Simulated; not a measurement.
# SiSe2 (model structure) sheet: optical absorption

Wanted: the polarisability per area and the absorbance of a SiSe2 (model structure) sheet. The cell was made here by substitution or stacking, whether or not such a phase is known.

Main program and level: unnamed code; DFT, PBE, plane-wave PAW, default files, scalar-relativistic, independent-particle optical response without local fields.

### Step 1. The starting structure

The cell holds 3 atoms: 2 Se and 1 Si. Cell: a = 3.558 Å, b = 3.558 Å, c = 29.505 Å, α = 90.0°, β = 90.0°, γ = 120.0°. All Sn replaced by Si in a single layer of SnSe2. Vacuum lies along c. The height across the vacuum is the one that the program set for its solve, not the one typed.

### Step 2. Relaxation

Spectra hang on bond lengths, so the cell is first brought to its minimum.

This step: DFT, PBE, plane-wave PAW, default files, scalar-relativistic, relaxation.

File input.yaml:

```yaml
crystal:
  lattice:
    - [3.55760369, 0.0, 0.0]
    - [-1.77880185, 3.08097517, 0.0]
    - [0.0, 0.0, 19.055728]
  atoms:
    - { symbol: Se, position: [0.33333333, 0.66666667, 0.42515242] }
    - { symbol: Se, position: [0.66666667, 0.33333333, 0.57484758] }
    - { symbol: Si, position: [0.0, 0.0, 0.5] }
  periodic: [true, true, false]
kpoints:
  mp_grid: { grid: [9, 9, 1] }
scf:
  occupations: { method: fermi_dirac, width: 0.05 }
hamiltonian:
  xc: pbe
  pseudopotentials: { kind: paw }
output:
  forces: true
  stress: true
relax:
  f_tol: 0.02
  max_steps: 50
  cell: {}
```

Run with:

```bash
> dft run input.yaml --threads 4 --pin off --max-ram 8192MiB --backend cpu --events-out ev --progress --plain --runs-dir out
```

Numbers of over 12 decimals in the logs are rounded to 6 here.

Output:

```text
Warning: crystal.periodic: the lattice vector that does not repeat stood 0.000° off the slab's normal, 19.056 Å along it as the deck builds it. The run solves the slab on a vector along the normal, 29.505 Å long, with every atom where it was (on the deck's vector they left 16.20 Å outside them, and the widest stretch free of ions among them is 1.43 Å). A fractional position that the run reports is one of the run's ce [...]
crystal.periodic: the lattice vector that does not repeat stood 0.000° off the slab's normal, 19.056 Å along it as the deck builds it. The run solves the slab on a vector along the normal, 29.505 Å long, with every atom where it was (on the deck's vector they left 16.20 Å outside them, and the widest stretch free of ions among them is 1.43 Å). A fractional position that the run reports is one of the run's cell, which [...]
Engine: dft, aarch64-unknown-linux-gnu
Pseudopotentials: kind: paw
Pseudopotential: Se, paw, valence charge 16, recommended cutoff 420 eV (normal), Se.paw
Pseudopotential: Si, paw, valence charge 4, recommended cutoff 420 eV (normal), Si.paw
Functional definition: PBE
  parameter kappa = 0.804
  parameter beta = 0.066725
  exchange = pbe_x(kappa = kappa, mu = beta*pi^2/3)
  correlation = pbe_c(beta = beta)
Crystal: 3 atoms, lattice volume = 323.402 Å³
Basis set: ecut = 420 eV, 6273 PW (Γ), exchange–correlation on 48×48×400 points (8 copies of the dense FFT grid, shifted against one another)
Bands: 22, of which v1, the nominal top of the filled ones, is band 18 counted from 1 (17 counted from 0)
Symmetry: 12 space group operations
Space group: P-3m1 (ITA 164), of the structure as read, at distance tolerance 6.9e-5 Å
k-points: 12 of 81
Non-local potential: Se, projectors of the file, l = 0: 2, l = 1: 2, l = 2: 3, l = 3: 1
Non-local potential: Si, projectors of the file, l = 0: 2, l = 1: 2, l = 2: 2
PAW form: soft (Blöchl's): semilocal exchange-correlation on the pseudo side does not see the compensation charge
PAW one-centre angular grid: Se, 590 points (default); XC on 64 Gauss nodes
PAW one-centre angular grid: Si, 110 points (default); XC on 64 Gauss nodes
Initial density: superposition of atomic densities (neutral atoms: chi_scale 0, normalization atom), corrected by the library's trained network
Initial wavefunctions: pseudopotential atomic-orbital guess
Functional: x = pbe(κ = 0.804, μ = 0.219515), c = pbe(β = 0.066725)
SCF iter   1: F=—  HF=-11574.949524 eV  |F-HF|=—  |Δ(HF+E_count)|=         —  Δρ=8.79e-4  dr2=4.99e-3  ethr=1.77e-3  ⟨swp⟩=13.2  Hψ=1897  notcnv=0
preconditioner: auto → none  [insulator: Δε(μ)=0.644 eV  Ē_g=9.866 eV  σ=0.050 eV  W_gap=1.00  n_scr=16 (ndim 8)  ℏωp=8.3 eV  f_vac=0.773  D(μ)=0.01/eV (n_scr^D=0)  ε∞_Penn≈1.7]
SCF iter   2: F=—  HF=-11574.947722 eV  |F-HF|=—  |Δ(HF+E_count)|=   1.80e-3  Δρ=5.47e-4  dr2=2.25e-3  ethr=1.39e-5  ⟨swp⟩=4.0  Hψ=666  notcnv=0
SCF iter   3: F=—  HF=-11574.947711 eV  |F-HF|=—  |Δ(HF+E_count)|=   1.08e-5  Δρ=2.84e-4  dr2=3.41e-4  ethr=6.25e-6  ⟨swp⟩=2.8  Hψ=405  notcnv=0
SCF iter   4: F=—  HF=-11574.948063 eV  |F-HF|=—  |Δ(HF+E_count)|=   3.52e-4  Δρ=1.16e-4  dr2=3.20e-5  ethr=9.48e-7  ⟨swp⟩=2.7  Hψ=400  notcnv=0
SCF iter   5: F=—  HF=-11574.948102 eV  |F-HF|=—  |Δ(HF+E_count)|=   3.86e-5  Δρ=3.26e-5  dr2=2.12e-6  ethr=8.90e-8  ⟨swp⟩=3.4  Hψ=422  notcnv=0
SCF iter   6: F=—  HF=-11574.948109 eV  |F-HF|=—  |Δ(HF+E_count)|=   7.17e-6  Δρ=4.49e-6  dr2=1.37e-7  ethr=5.90e-9  ⟨swp⟩=3.1  Hψ=464  notcnv=0
SCF iter   7: F=-11574.948109 eV  HF=-11574.948109 eV  |F-HF|=2.68e-9  |Δ(HF+E_count)|=   9.09e-8  Δρ=1.21e-6  dr2=9.24e-9  ethr=2.78e-10  ⟨swp⟩=6.6  Hψ=1158  notcnv=0
SCF 1 converged in 7 iterations: F = -11574.948109 eV  dr2 = 9.24e-9
  greatest PAW one-centre occupation: 1.000 electrons in one spin orbital (limit 2), on the Se atom at site 1 (counted from 0), in its partial waves of l = 2
relax step   1: F+E_penalty+E_count = -11574.94810898 eV  Δ(F+E_penalty+E_count) = +0.000e0 eV  max|allowed force component| = 1.332e-3 eV/Å  Δτ_max = 0.0000 Å  P = -1.505 N/m  Ω = 323.402 Å³  fix = [c, alpha, beta]  reactions: c -0.000 N/m  (7 SCF iters, dr2 threshold 1.00e-7 eV, accepted)
Crystal: 3 atoms, lattice volume = 313.419 Å³
Basis set: ecut = 420 eV, 6129 PW (Γ), exchange–correlation on 48×48×400 points (8 copies of the dense FFT grid, shifted against one another)
Initial density: handed on by an earlier stage of this run
Initial wavefunctions: those handed on with the density
iter 1 solved again at ethr=1.41e-5 eV; its pass at ethr=3.10e-3 eV (dr2=5.09e-3 eV) is discarded
SCF iter   1: F=—  HF=-11574.958085 eV  |F-HF|=—  |Δ(HF+E_count)|=         —  Δρ=1.05e-3  dr2=5.73e-3  ethr=1.41e-5  ⟨swp⟩=3.0  Hψ=2014  notcnv=0
preconditioner: auto → none  [insulator: Δε(μ)=0.502 eV  Ē_g=9.938 eV  σ=0.050 eV  W_gap=0.99  n_scr=16 (ndim 8)  ℏωp=8.4 eV  f_vac=0.769  D(μ)=0.04/eV (n_scr^D=0)  ε∞_Penn≈1.7]
SCF iter   2: F=—  HF=-11574.956537 eV  |F-HF|=—  |Δ(HF+E_count)|=   1.55e-3  Δρ=5.42e-4  dr2=1.98e-3  ethr=1.41e-5  ⟨swp⟩=3.0  Hψ=477  notcnv=0
SCF iter   3: F=—  HF=-11574.956264 eV  |F-HF|=—  |Δ(HF+E_count)|=   2.74e-4  Δρ=2.72e-4  dr2=7.66e-4  ethr=5.51e-6  ⟨swp⟩=2.9  Hψ=435  notcnv=0
SCF iter   4: F=—  HF=-11574.956093 eV  |F-HF|=—  |Δ(HF+E_count)|=   1.71e-4  Δρ=8.08e-5  dr2=1.13e-5  ethr=2.13e-6  ⟨swp⟩=2.9  Hψ=394  notcnv=0
SCF iter   5: F=—  HF=-11574.956084 eV  |F-HF|=—  |Δ(HF+E_count)|=   8.49e-6  Δρ=2.28e-5  dr2=1.48e-6  ethr=3.14e-8  ⟨swp⟩=3.4  Hψ=470  notcnv=0
SCF iter   6: F=-11574.956084 eV  HF=-11574.956084 eV  |F-HF|=6.49e-10  |Δ(HF+E_count)|=   1.61e-7  Δρ=2.82e-6  dr2=1.92e-8  ethr=8.33e-10  ⟨swp⟩=7.1  Hψ=1263  notcnv=0
SCF 2 converged in 6 iterations: F = -11574.956084 eV  dr2 = 1.92e-8
relax step   2: F+E_penalty+E_count = -11574.95608428 eV  Δ(F+E_penalty+E_count) = -7.975e-3 eV  max|allowed force component| = 2.915e-1 eV/Å  Δτ_max = 0.0340 Å  P = -0.106 N/m  Ω = 313.419 Å³  energy of the carried Pulay correction = +1.528e-4 eV  fix = [c, alpha, beta]  reactions: c -0.000 N/m  (6 SCF iters, dr2 threshold 3.00e-7 eV, accepted)
Crystal: 3 atoms, lattice volume = 308.122 Å³
Basis set: ecut = 420 eV, 5997 PW (Γ), exchange–correlation on 48×48×400 points (8 copies of the dense FFT grid, shifted against one another)
iter 1 solved again at ethr=2.46e-5 eV; its pass at ethr=3.10e-3 eV (dr2=8.86e-3 eV) is discarded
SCF iter   1: F=—  HF=-11574.933833 eV  |F-HF|=—  |Δ(HF+E_count)|=         —  Δρ=1.76e-3  dr2=1.07e-2  ethr=2.46e-5  ⟨swp⟩=2.2  Hψ=1961  notcnv=0
preconditioner: auto → none  [insulator: Δε(μ)=0.633 eV  Ē_g=10.230 eV  σ=0.050 eV  W_gap=1.00  n_scr=16 (ndim 8)  ℏωp=8.5 eV  f_vac=0.773  D(μ)=0.01/eV (n_scr^D=0)  ε∞_Penn≈1.7]
SCF iter   2: F=—  HF=-11574.931838 eV  |F-HF|=—  |Δ(HF+E_count)|=   1.99e-3  Δρ=7.48e-4  dr2=3.60e-3  ethr=2.46e-5  ⟨swp⟩=2.8  Hψ=427  notcnv=0
SCF iter   3: F=—  HF=-11574.931384 eV  |F-HF|=—  |Δ(HF+E_count)|=   4.55e-4  Δρ=4.87e-4  dr2=1.49e-3  ethr=1.00e-5  ⟨swp⟩=3.0  Hψ=473  notcnv=0
SCF iter   4: F=—  HF=-11574.931122 eV  |F-HF|=—  |Δ(HF+E_count)|=   2.62e-4  Δρ=1.09e-4  dr2=2.03e-5  ethr=4.15e-6  ⟨swp⟩=2.8  Hψ=409  notcnv=0
SCF iter   5: F=—  HF=-11574.931066 eV  |F-HF|=—  |Δ(HF+E_count)|=   5.58e-5  Δρ=2.57e-5  dr2=4.09e-6  ethr=5.65e-8  ⟨swp⟩=3.6  Hψ=475  notcnv=0
SCF iter   6: F=-11574.931065 eV  HF=-11574.931065 eV  |F-HF|=9.52e-9  |Δ(HF+E_count)|=   7.95e-7  Δρ=4.11e-6  dr2=4.71e-8  ethr=8.33e-10  ⟨swp⟩=5.6  Hψ=1491  notcnv=0
SCF 3 converged in 6 iterations: F = -11574.931065 eV  dr2 = 4.71e-8
relax step   3: F+E_penalty+E_count = -11574.93106536 eV  Δ(F+E_penalty+E_count) = +2.502e-2 eV  max|allowed force component| = 5.798e-1 eV/Å  Δτ_max = 0.0579 Å  P = +1.925 N/m  Ω = 308.122 Å³  energy of the carried Pulay correction = +2.359e-4 eV  fix = [c, alpha, beta]  (6 SCF iters, dr2 threshold 3.00e-7 eV, rejected (line search))
[...]
relax step   4: F+E_penalty+E_count = -11574.96282834 eV  Δ(F+E_penalty+E_count) = -6.744e-3 eV  max|allowed force component| = 8.426e-3 eV/Å  Δτ_max = 0.0234 Å  P = -0.070 N/m  Ω = 314.794 Å³  energy of the carried Pulay correction = +1.315e-4 eV  fix = [c, alpha, beta]  reactions: c -0.000 N/m  (9 SCF iters, accepted)
[...]
relax step   5: F+E_penalty+E_count = -11574.96286051 eV  Δ(F+E_penalty+E_count) = -3.217e-5 eV  max|allowed force component| = 3.989e-4 eV/Å  Δτ_max = 0.0003 Å  P = +0.000 N/m  Ω = 314.460 Å³  energy of the carried Pulay correction = +1.366e-4 eV  fix = [c, alpha, beta]  reactions: c +0.000 N/m  (5 SCF iters, dr2 threshold 7.43e-9 eV, accepted)
Initial wavefunctions: pseudopotential atomic-orbital guess (no wavefunctions were taken with the density)
iter 1 solved again at ethr=5.03e-7 eV; its pass at ethr=3.10e-3 eV (dr2=1.81e-4 eV) is discarded
SCF iter   1: F=—  HF=-11574.962764 eV  |F-HF|=—  |Δ(HF+E_count)|=         —  Δρ=6.23e-6  dr2=2.91e-8  ethr=5.03e-7  ⟨swp⟩=5.2  Hψ=2823  notcnv=0
eigensolver tolerance schedule: the retry pair's looser diagonalisation over-reported the residual by 6210.57 of it (diagonalisation noise at an unbounded share of the residual, at the tolerance the schedule requests for it); recorded, not acted on — ethr = c·dr2/N_el stays at c = 1.0e-1
SCF iter   2: F=—  HF=-11574.962733 eV  |F-HF|=—  |Δ(HF+E_count)|=   3.13e-5  Δρ=3.60e-6  dr2=4.59e-8  ethr=8.09e-11  ⟨swp⟩=5.1  Hψ=871  notcnv=0
SCF iter   3: F=—  HF=-11574.962733 eV  |F-HF|=—  |Δ(HF+E_count)|=   1.97e-8  Δρ=2.36e-6  dr2=4.23e-8  ethr=8.09e-11  ⟨swp⟩=3.8  Hψ=541  notcnv=0
SCF iter   4: F=—  HF=-11574.962733 eV  |F-HF|=—  |Δ(HF+E_count)|=   5.48e-9  Δρ=9.38e-7  dr2=6.43e-10  ethr=8.09e-11  ⟨swp⟩=2.2  Hψ=339  notcnv=0
SCF iter   5: F=—  HF=-11574.962733 eV  |F-HF|=—  |Δ(HF+E_count)|=   2.06e-9  Δρ=1.05e-7  dr2=4.71e-11  ethr=1.79e-12  ⟨swp⟩=3.5  Hψ=564  notcnv=0
SCF iter   6: F=-11574.962733 eV  HF=-11574.962733 eV  |F-HF|=1.82e-12  |Δ(HF+E_count)|=  2.91e-11  Δρ=4.03e-8  dr2=8.11e-12  ethr=1.00e-12  ⟨swp⟩=8.8  Hψ=1440  notcnv=0
SCF 6 converged in 6 iterations: F = -11574.962733 eV  dr2 = 8.11e-12
relax step   6: F+E_penalty+E_count = -11574.96273313 eV  Δ(F+E_penalty+E_count) = +1.274e-4 eV  max|allowed force component| = 4.139e-4 eV/Å  Δτ_max = 0.0000 Å  P = -0.001 N/m  Ω = 314.460 Å³  fix = [c, alpha, beta]  reactions: c -0.000 N/m  stress off target by 6.28e-4 N/m on what of the cell is left free  SCF on the basis re-selected at this cell (its energy is not comparable with the rows above)  (6 SCF iters)
basis re-selected at this cell: Δ(F+E_penalty+E_count) = +1.274e-4 eV, ΔP = -0.001 N/m vs the last step (what re-selecting the basis moved, of the pressure what is left beyond the Pulay correction that the steps carried, after the strain that the cell walked since its last selection, with what the two solves' SCF thresholds leave and, on support functions, any second-order correction that the steps lacked; it is no m [...]
SCF converged after 6 iterations
Free energy (F): -11574.962733 eV
Harris-Foulkes:  -11574.962733 eV  (|F-HF|=1.82e-12)
Internal energy: -11574.962374 eV  (E = F + TS)
E sigma→0 (E₀):  -11574.962553 eV
Entropy (-TS):   -0.000359 eV (-0.120 meV/atom)
Fermi energy:    -5.377149 eV
--- Per-component energies (eV) ---
  E_band       = -1233.957851
  E_kinetic    = 279.850175
  E_local      = -67888.017734  (includes V_loc(G=0)·N_el)
  E_nonlocal   = -1167.903406
  E_hartree    = 33675.295340
  E_xc         = -264.391071
  E_vxc        = -244.259486  (∫ρ·V_xc dr)
  E_paw        = -4334.909446  (= ΣΔE_a)
  E_vpaw       = 435.783373  (= ΣTr[D̂ρ^β])
  E_aug_tail   = -0.001204  (compensation charges beyond the density's cutoff)
  E_ewald      = 28125.114972
  E_smearing   = -0.000359  (= −TS)
  E_closure    = -0.000000  (closes the sum)
  Σ components = -11574.962733   (vs F -11574.962733, Δ=0.00e0)
--- Forces (eV/Å), atoms counted from 1 ---
  atom   1  Se    -0.00000000     0.00000000    -0.00041391
  atom   2  Se     0.00000000    -0.00000000     0.00041391
  atom   3  Si     0.00000000     0.00000000     0.00000000
  max |Σ_I F_I| component: 4.63e-18 eV/Å
--- 2D stress c σ (N/m, compression-positive) ---
       -0.000628       0.000000      -0.000000
        0.000000      -0.000628       0.000000
       -0.000000       0.000000      -0.000000
  P = ½ c Tr σ = -0.0006 N/m
--- Relaxed structure (5 steps of the walk, 4 accepted, 1 SCFs on fresh bases) ---
  F+E_penalty+E_count = -11574.96273313 eV   max|allowed force component| = 4.139e-4 eV/Å   (the final SCF, on the basis selected at the relaxed cell)
  cell:  # Å, volume = 314.4604 Å³
    - [3.508077, 2.846564065868593e-9, 0]
    - [-1.754039, 3.038084, 0]
    - [0, 0, 29.505101]
  atoms:
    - { symbol: Se, position: [0.333333, 0.666667, 0.274234] }
    - { symbol: Se, position: [0.666667, 0.333333, 0.371611] }
    - { symbol: Si, position: [0, 0, 0.322923] }
```

Elapsed: 6.1 s, on 4 threads of Arm Neoverse V2, shared host; peak memory 0.59 GiB.

With the open boundary the program solves in a cell lengthened to 29.5 Å along the normal; volumes below are of that cell.

Step by step:

```
step  energy less that of the first step (eV)  largest force component (eV/Å)  volume (Å³)
   1                                   0.0000                          0.0013       323.40
   2                                  -0.0080                          0.2915       313.42
   3                                   0.0170                          0.5798       308.12
   4                                  -0.0147                          0.0084       314.79
   5                                  -0.0148                          0.0004       314.46
  6*                                  -0.0146                          0.0004       314.46
```

Relaxation steps marked * repeat the geometry before them on a plane-wave basis chosen anew for their cell, so energy and pressure can jump there. Relaxation step 3 was tried and not accepted.

The run keeps the 12 symmetry operations that it works with, so distortions that break them were not tested.

```
cell as run  before  after  change
      a (Å)   3.558  3.508  -1.4 %
      b (Å)   3.558  3.508  -1.4 %
```

The atoms that moved most (Å, along periodic axes as changes of fractional coordinates times the final cell, across vacuum about the mean position):

```
atom     dx     dy      dz  length
 Se2  0.000  0.000   0.010   0.010
 Se1  0.000  0.000  -0.010   0.010
```

The relaxed structure:

```cif
data_structure
_symmetry_space_group_name_H-M 'P 1'
_symmetry_Int_Tables_number 1
_cell_length_a 3.5081
_cell_length_b 3.5081
_cell_length_c 29.5051
_cell_angle_alpha 90.000
_cell_angle_beta 90.000
_cell_angle_gamma 120.000
_cell_volume 314.46
loop_
_atom_site_label
_atom_site_type_symbol
_atom_site_fract_x
_atom_site_fract_y
_atom_site_fract_z
_atom_site_occupancy
Se1 Se 0.33333 0.66667 0.27423 1
Se2 Se 0.66667 0.33333 0.37161 1
Si3 Si 0.00000 0.00000 0.32292 1
```

The relaxation ends with a largest force component of 4.1e-4 eV/Å.

(Continued in part 2 of 3.)

[Logs are printed without paths, hosts, clocks, repeated set-up lines and the standing remarks that a program may print on its own settings, such as how far it seeks lower states.]

[Hosts, paths, dates, database ids (printed as entryN), source tags and the programs' standing remarks are cut or masked in the printed files.]
